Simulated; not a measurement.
# CaC2 (C2/m): H_i (antibonding, by C), q = +1, part 2 of 2

How does the lattice of CaC2 (C2/m) respond to H_i (antibonding, by C) at charge +1, and which states lie at the filling edge? The model is a cell of 108 host atoms with 1 H put in.

Plane-wave PAW DFT, PBEsol; relaxation and single points of a defect supercell at fixed charge in a uniform background.

So far: Set-up; Relaxing the atoms, PBEsol.

**3. Levels and charges at this geometry**

Level of this step: plane-wave PAW DFT, PBEsol; single point of a charged defect supercell on the structure relaxed with PBEsol.

This run also reports how far each state near the gap is spread.

The input, qp1.point/input.yaml:

```yaml
crystal:
  checkpoint: "../qp1.relax_smeared.run"
  host: checkpoint
total_charge: 1
basis:
  ecutwfc: 420
  xc_grid: 2
hamiltonian:
  xc: pbesol
kpoints:
  mp_grid: { grid: [1, 1, 1] }
scf:
  occupations: { method: fermi_dirac, width: 0.01 }
  max_iter: 80
output:
  forces: true
  eigenvalues: true
  charged_corrections:
    epsilon: [[4.32, 0.0, -0.05], [0.0, 3.7, 0.0], [-0.05, 0.0, 4.23]]
    static_epsilon: [[8.89, 0.0, 0.78], [0.0, 9.15, 0.0], [0.78, 0.0, 9.66]]
    defect_position: [0.544233, 0.544233, 0.419719]
  eigenstates: { localisation: true }
  populations: true
  band_densities: [{ bands: [v1, v1] }, { bands: [c1, c1] }]
  write_density: true
  write_potential: true
  volumetric_format: npy
checkpoint:
  read: "../qp1.relax_smeared.run"
  write: "../qp1.point.run"
  compress: false
  write_wavefunctions: false
  write_every: 100000
```

Started as:

```
dft run input.yaml --threads 4 --pin off --max-ram 7536MiB --backend cpu --events-out ev --progress --plain --runs-dir out
```

Numbers of over 12 decimals in the logs are rounded to 6 here.

Output:

```text
[...]
crystal.checkpoint: the structure is that of <dir>, a `relax` run, at its step 13: its result, under pbesol at a charge of 1 e; 109 atoms read, 0 with a starting moment; crystal.structure_sha256 for this input is
[...]
Crystal: 109 atoms, lattice volume = 1689.782 Å³
Basis set: ecut = 420 eV, 32995 PW (Γ), exchange–correlation on 162×162×200 points (8 copies of the dense FFT grid, shifted against one another)
Bands: 433, of which v1, the nominal top of the filled ones, is band 324 counted from 1 (323 counted from 0)
Symmetry: 1 space group operations
[...]
k-points: 1
[...]
SCF iter   1: F=—  HF=-82350.012994 eV  |F-HF|=—  |Δ(HF+E_count)|=         —  Δρ=1.89e-6  dr2=9.41e-8  ethr=4.59e-11  ⟨swp⟩=4.0  Hψ=1040  notcnv=0
[...]
SCF iter   2: F=-82350.012994 eV  HF=-82350.012994 eV  |F-HF|=7.25e-9  |Δ(HF+E_count)|=   9.95e-9  Δρ=8.11e-7  dr2=1.60e-8  ethr=1.45e-11  ⟨swp⟩=8.0  Hψ=2164  notcnv=0
SCF 1 converged in 2 iterations: F = -82350.012994 eV  dr2 = 1.60e-8
[...]
SCF converged after 2 iterations
Free energy (F): -82350.012994 eV
[...]
Internal energy: -82350.012994 eV  (E = F + TS)
E sigma→0 (E₀):  -82350.012994 eV
Fermi energy:    5.695499 eV
[...]
--- Forces (eV/Å), atoms counted from 1 ---
  atom   1  Ca     0.00027163     0.00004187     0.00043753
  atom   2  Ca     0.00002410     0.00090840     0.00018859
  [... 10 atoms left out ...]
  atom  13  Ca     0.00148135    -0.00181811     0.00004278
  [... 23 atoms left out ...]
  atom  37  Ca     0.00095774     0.00013157     0.00106203
  [... 11 atoms left out ...]
  atom  49  Ca    -0.00076013     0.00019009    -0.00055312
  [... 4 atoms left out ...]
  atom  54  C      0.00248503     0.00438226    -0.00093988
  [... 4 atoms left out ...]
  atom  59  C     -0.00066883    -0.00206076    -0.00084855
  [... 3 atoms left out ...]
  atom  63  C     -0.00014430     0.00087457    -0.00175584
  [... 7 atoms left out ...]
  atom  71  C      0.00070339    -0.00010613     0.00084915
  [... 15 atoms left out ...]
  atom  87  C     -0.00005913     0.00100341     0.00017848
  [... 7 atoms left out ...]
  atom  95  C      0.00006108     0.00072113     0.00047940
  [... 13 atoms left out ...]
  atom 109  H     -0.00140746    -0.00339352     0.00341530
  max |Σ_I F_I| component: 3.23e-5 eV/Å
[...]
F Makov-Payne    = n/a  (the rows are of the electrons' constant alone; dft place-levels tells what screens the charge)
[...]
--- Band table (eV) ---
[...]
--- Löwdin populations: 109 sites ---
  site symbol       q [e]
     0     Ca      8.3829
     1     Ca      8.3830
  [... 10 atoms left out ...]
    12     Ca      8.3601
  [... 23 atoms left out ...]
    36     Ca      8.3739
  [... 11 atoms left out ...]
    48     Ca      8.3670
  [... 4 atoms left out ...]
    53      C      4.4361
  [... 4 atoms left out ...]
    58      C      4.5323
  [... 3 atoms left out ...]
    62      C      4.6614
  [... 7 atoms left out ...]
    70      C      4.6783
  [... 15 atoms left out ...]
    86      C      4.6879
  [... 7 atoms left out ...]
    94      C      4.6709
  [... 13 atoms left out ...]
   108      H      0.8361
  spilling = 0.013066 (of n_electrons = 648.000000)
--- Band densities, each state counted as filled ---
  window                                       electrons  max residual (eV)  cut levels
  bands: [v1, v1]                               2.000000             1.1e-9           0
  bands: [c1, c1]                               2.000000             2.7e-5           0
```

It took 18 s on 4 threads of Arm Neoverse V1, shared host; peak memory 2.2 GiB.

States next to the filling edge at the first k-point, on the run's own zero (eigenstates.tsv). The participation number counts the atoms that a state is spread over, of 109; bands count from 0.

```csv
spin,band,energy (eV),occupation,participation,largest share on,share
both,318,4.381,2.00,39.5,C78,0.06
both,319,4.417,2.00,35.6,C107,0.07
both,320,4.470,2.00,26.8,C36,0.10
both,321,4.478,2.00,23.7,C41,0.10
both,322,4.495,2.00,35.6,C101,0.05
both,323,4.498,2.00,24.8,C17,0.09
both,324,6.890,0.00,68.4,C59,0.04
both,325,6.905,0.00,74.3,C16,0.02
both,326,6.909,0.00,76.6,C23,0.03
both,327,6.945,0.00,75.8,C6,0.02
both,328,7.462,0.00,88.4,C59,0.02
```

Under PBEsol at the zone centre alone, the highest filled state is spread over 25 of 109 atoms, and the lowest empty one, 2.39 eV above it, is spread over 68 of 109 atoms.

Valence electrons by atom (Löwdin), nearest atoms first, with the excess over far atoms of the same element, which can also hold differences between inequivalent host sites (the log counts sites from 0):

```
atom  distance from the centre (Å)  electrons  excess
H109                          0.90      0.836       -
 C54                          1.13      4.436  -0.249
Ca49                          1.80      8.367  -0.016
 C59                          2.27      4.532  -0.153
 C63                          2.49      4.661  -0.023
 C87                          2.59      4.688   0.003
 C71                          2.95      4.678  -0.007
Ca37                          2.98      8.374  -0.009
```

Smooth density of the highest filled band in the ac plane at fractional y = 0.544, through the centre, with atoms of C within 0.45 Å of it.

Ten steps, logarithmic in the rise over the least value, from '0' (0.00 Å⁻³) to '9' (0.10 Å⁻³), each cell a mean:
```
0002589975200000000000000146898641
0113699864100000000000000136997631
1123565542221000000000000235554311
0001121102200000000000000111110111
0000000000000000000000000000000000
0100000000000000000000000000000000
2210000000000000000000011100000012
2210000000010000000000010000000012
1000000000000000000000000000000011
0001110000000000000000000000000000
0001100000000000000000000000000000
0000110000000000000000000002200000
0000123310000000000000000001121000
0000023210000000000000000000111000
0000000000000000000000000000000000
0000000000000000000000000000000000
0000000000000000000000000000000000
0000000000000000000000000000000000
1210000000000000000000011000000001
2210000000000000000000111000000112
1012332110000000000000000122221111
0245653100000000000000013455321100
2466532000000000000000124554210000
1233686343100000000000122247733320
```
Columns run along a (12.0 Å), rows up along c (14.7 Å). Atoms in or near the plane, at fractional coordinates: C at (0.18, 0.47), C at (0.18, 0.97), C at (0.49, 0.47), C at (0.52, 0.97), C at (0.85, 0.47), C at (0.85, 0.97).

Smooth density of the lowest empty band in the ac plane at fractional y = 0.544, through the centre, with atoms of C within 0.45 Å of it.

Ten steps, logarithmic in the rise over the least value, from '0' (0.00 × 1e-2 Å⁻³) to '9' (2.76 × 1e-2 Å⁻³), each cell a mean:
```
1000003332222113775200000002553211
0000001100110012321023310022210000
0000001244200000001467522222223442
2000112343331000002455654322223432
2000011013443100000025554311000123
2000000134554310000234543100001222
1000001345665310112344431111222222
0110012344442234443333213443332210
1100123322135666654320134555432100
1001333201356788875200234555420011
1002442013456899962001123565312222
1000111333445676542000001232465432
1000003333222126874321100001553221
0000000112210014787554420123321000
0000112221100125666678732333323453
2000123442211123445566565432223433
2100112112332112222124665431100133
2100000023332110000245665310001233
2000000123321000012355653111122333
0111001222112232223344322343332221
1110011110134544433211245554432100
1101232101345566542002345555420011
1002442012345678630112233455311222
1001211233334565344311101122454322
```
Columns run along a (12.0 Å), rows up along c (14.7 Å). Atoms in or near the plane, at fractional coordinates: C at (0.18, 0.47), C at (0.18, 0.97), C at (0.49, 0.47), C at (0.52, 0.97), C at (0.85, 0.47), C at (0.85, 0.97).

Electrostatic potential energy in the ac plane at fractional y = 0.544, through the centre, with atoms of C within 0.45 Å of it. With pseudopotentials it is smooth inside the atoms' cores, unlike the true potential.

Values in eV, 13 rows by 16 columns, each cell a mean:
```
  5   5 -17  -7   5   4   6 -10 -15   5   3   6  -1 -20   1   4
 -8   7   9   3 -21 -16   5   9   6 -14 -24   0   8   8  -4 -25
  6  10   9   5  -1   4   9  10   7   1   1   8  10   9   3   0
  7   9  10  10   9   7   8  10  10  10   8   7  10  10  10   9
  7   9  10   9   8   7   8   9   9   9   7   8   9   9   9   8
  9   5   2   8   9   9   7   1   6   9   9   9   2   5   9   9
  8   3 -19  -9   9   9   5 -19 -13   8   9   7  -3 -22  -2   9
 -3   5  -2   2  -5   1   4 -11  -2   3  -7  -2   4   0   2 -11
 -1   8   7  -5 -19  -1   7   8   7  -2 -17  -2   8   8  -3 -17
  8   9   9   7   7   8   9  10  10   8   7   8  10  10   8   8
  6   9  10   9   9   7   8  10  10   9   8   7   9  10  10   9
  9   9   8   9   8   7   9   8   8   8   8   9   9   8   9   8
  9   2  -7   0   9  10   5  -8  -3   8  10   8  -3  -5   5  10
```
Columns run along a (12.0 Å; values clipped at the 3rd and 97th percentile), rows up along c (14.7 Å). Atoms in or near the plane, at fractional coordinates: C at (0.18, 0.47), C at (0.18, 0.97), C at (0.49, 0.47), C at (0.52, 0.97), C at (0.85, 0.47), C at (0.85, 0.97).

From the caveats of place-levels on the PBEsol run of this state at the zone centre alone, each cut to its opening words:

- charge +1: it parts from the run at its places by a charge that spreads by about 5.1 Å along one vector (2.4 Å or more is wide), by its potential at epsilon [[4.32, 0, [...]
- charge +1: its only k-point is the zone centre, where a defect's energies can be off by tenths of an eV or more

**4. Outcome**

| Property | Result |
| --- | --- |
| charge | +1 |
| total moment | none, the run has no spin polarisation |
| energy gained in the first finished relaxation of this state as set up | 3.88 eV, from the start as set up |
| largest displacement from the places given at the start | 0.90 Å |
| neighbours of H109 | C 1.12, C 1.94, Ca 2.26, C 2.34, Ca 2.44, C 2.82 Å |
| highest filled state at the first k-point | spread over 25 of 109 atoms |
| lowest empty state at the first k-point | 2.39 eV above it, spread over 68 of 109 atoms |

At charge +1 the cell relaxes by 3.88 eV from its start (a figure that depends in part on that start) in its first finished relaxation; after the last one (PBEsol) atoms stand up to 0.90 Å from the places given at the start; at the first k-point the highest filled state is spread over 25 of 109 atoms and the lowest empty one lies 2.39 eV above it. place-levels (PBEsol) holds charge +1 at 0 μB. The energy fell by 3.880 eV from the randomly displaced start; against the sites as typed, H109 ends farthest off, by 0.90 Å, once the mean shift is taken out. H109 ends 0.90 Å from where it was put, so the defect's name tells the start alone. Against a neutral run at the same places, place-levels reads the difference in charge as wide (5.12 Å where it is widest against the cell, wide from 2.43 Å); the carrier so read can be that of either run. Limits: sampling at the zone centre alone can move energies of charged and open-shell states by tenths of an eV or more in cells of this size; PBEsol makes the gap too small and tends to spread out bound carriers.

[Logs are printed without paths, hosts, clocks, repeated set-up lines and the standing remarks that a program may print on its own settings, such as how far it seeks lower states.]

[Hosts, paths, dates, database ids (printed as entryN), source tags and the programs' standing remarks are cut or masked in the printed files.]

[A defect's name tells the site on which it was built; relaxed atoms can leave that site.]

[For some hosts the program warned that the k-mesh of the response run may be too coarse for force constants and the static dielectric constant; such warnings are not shown here.]
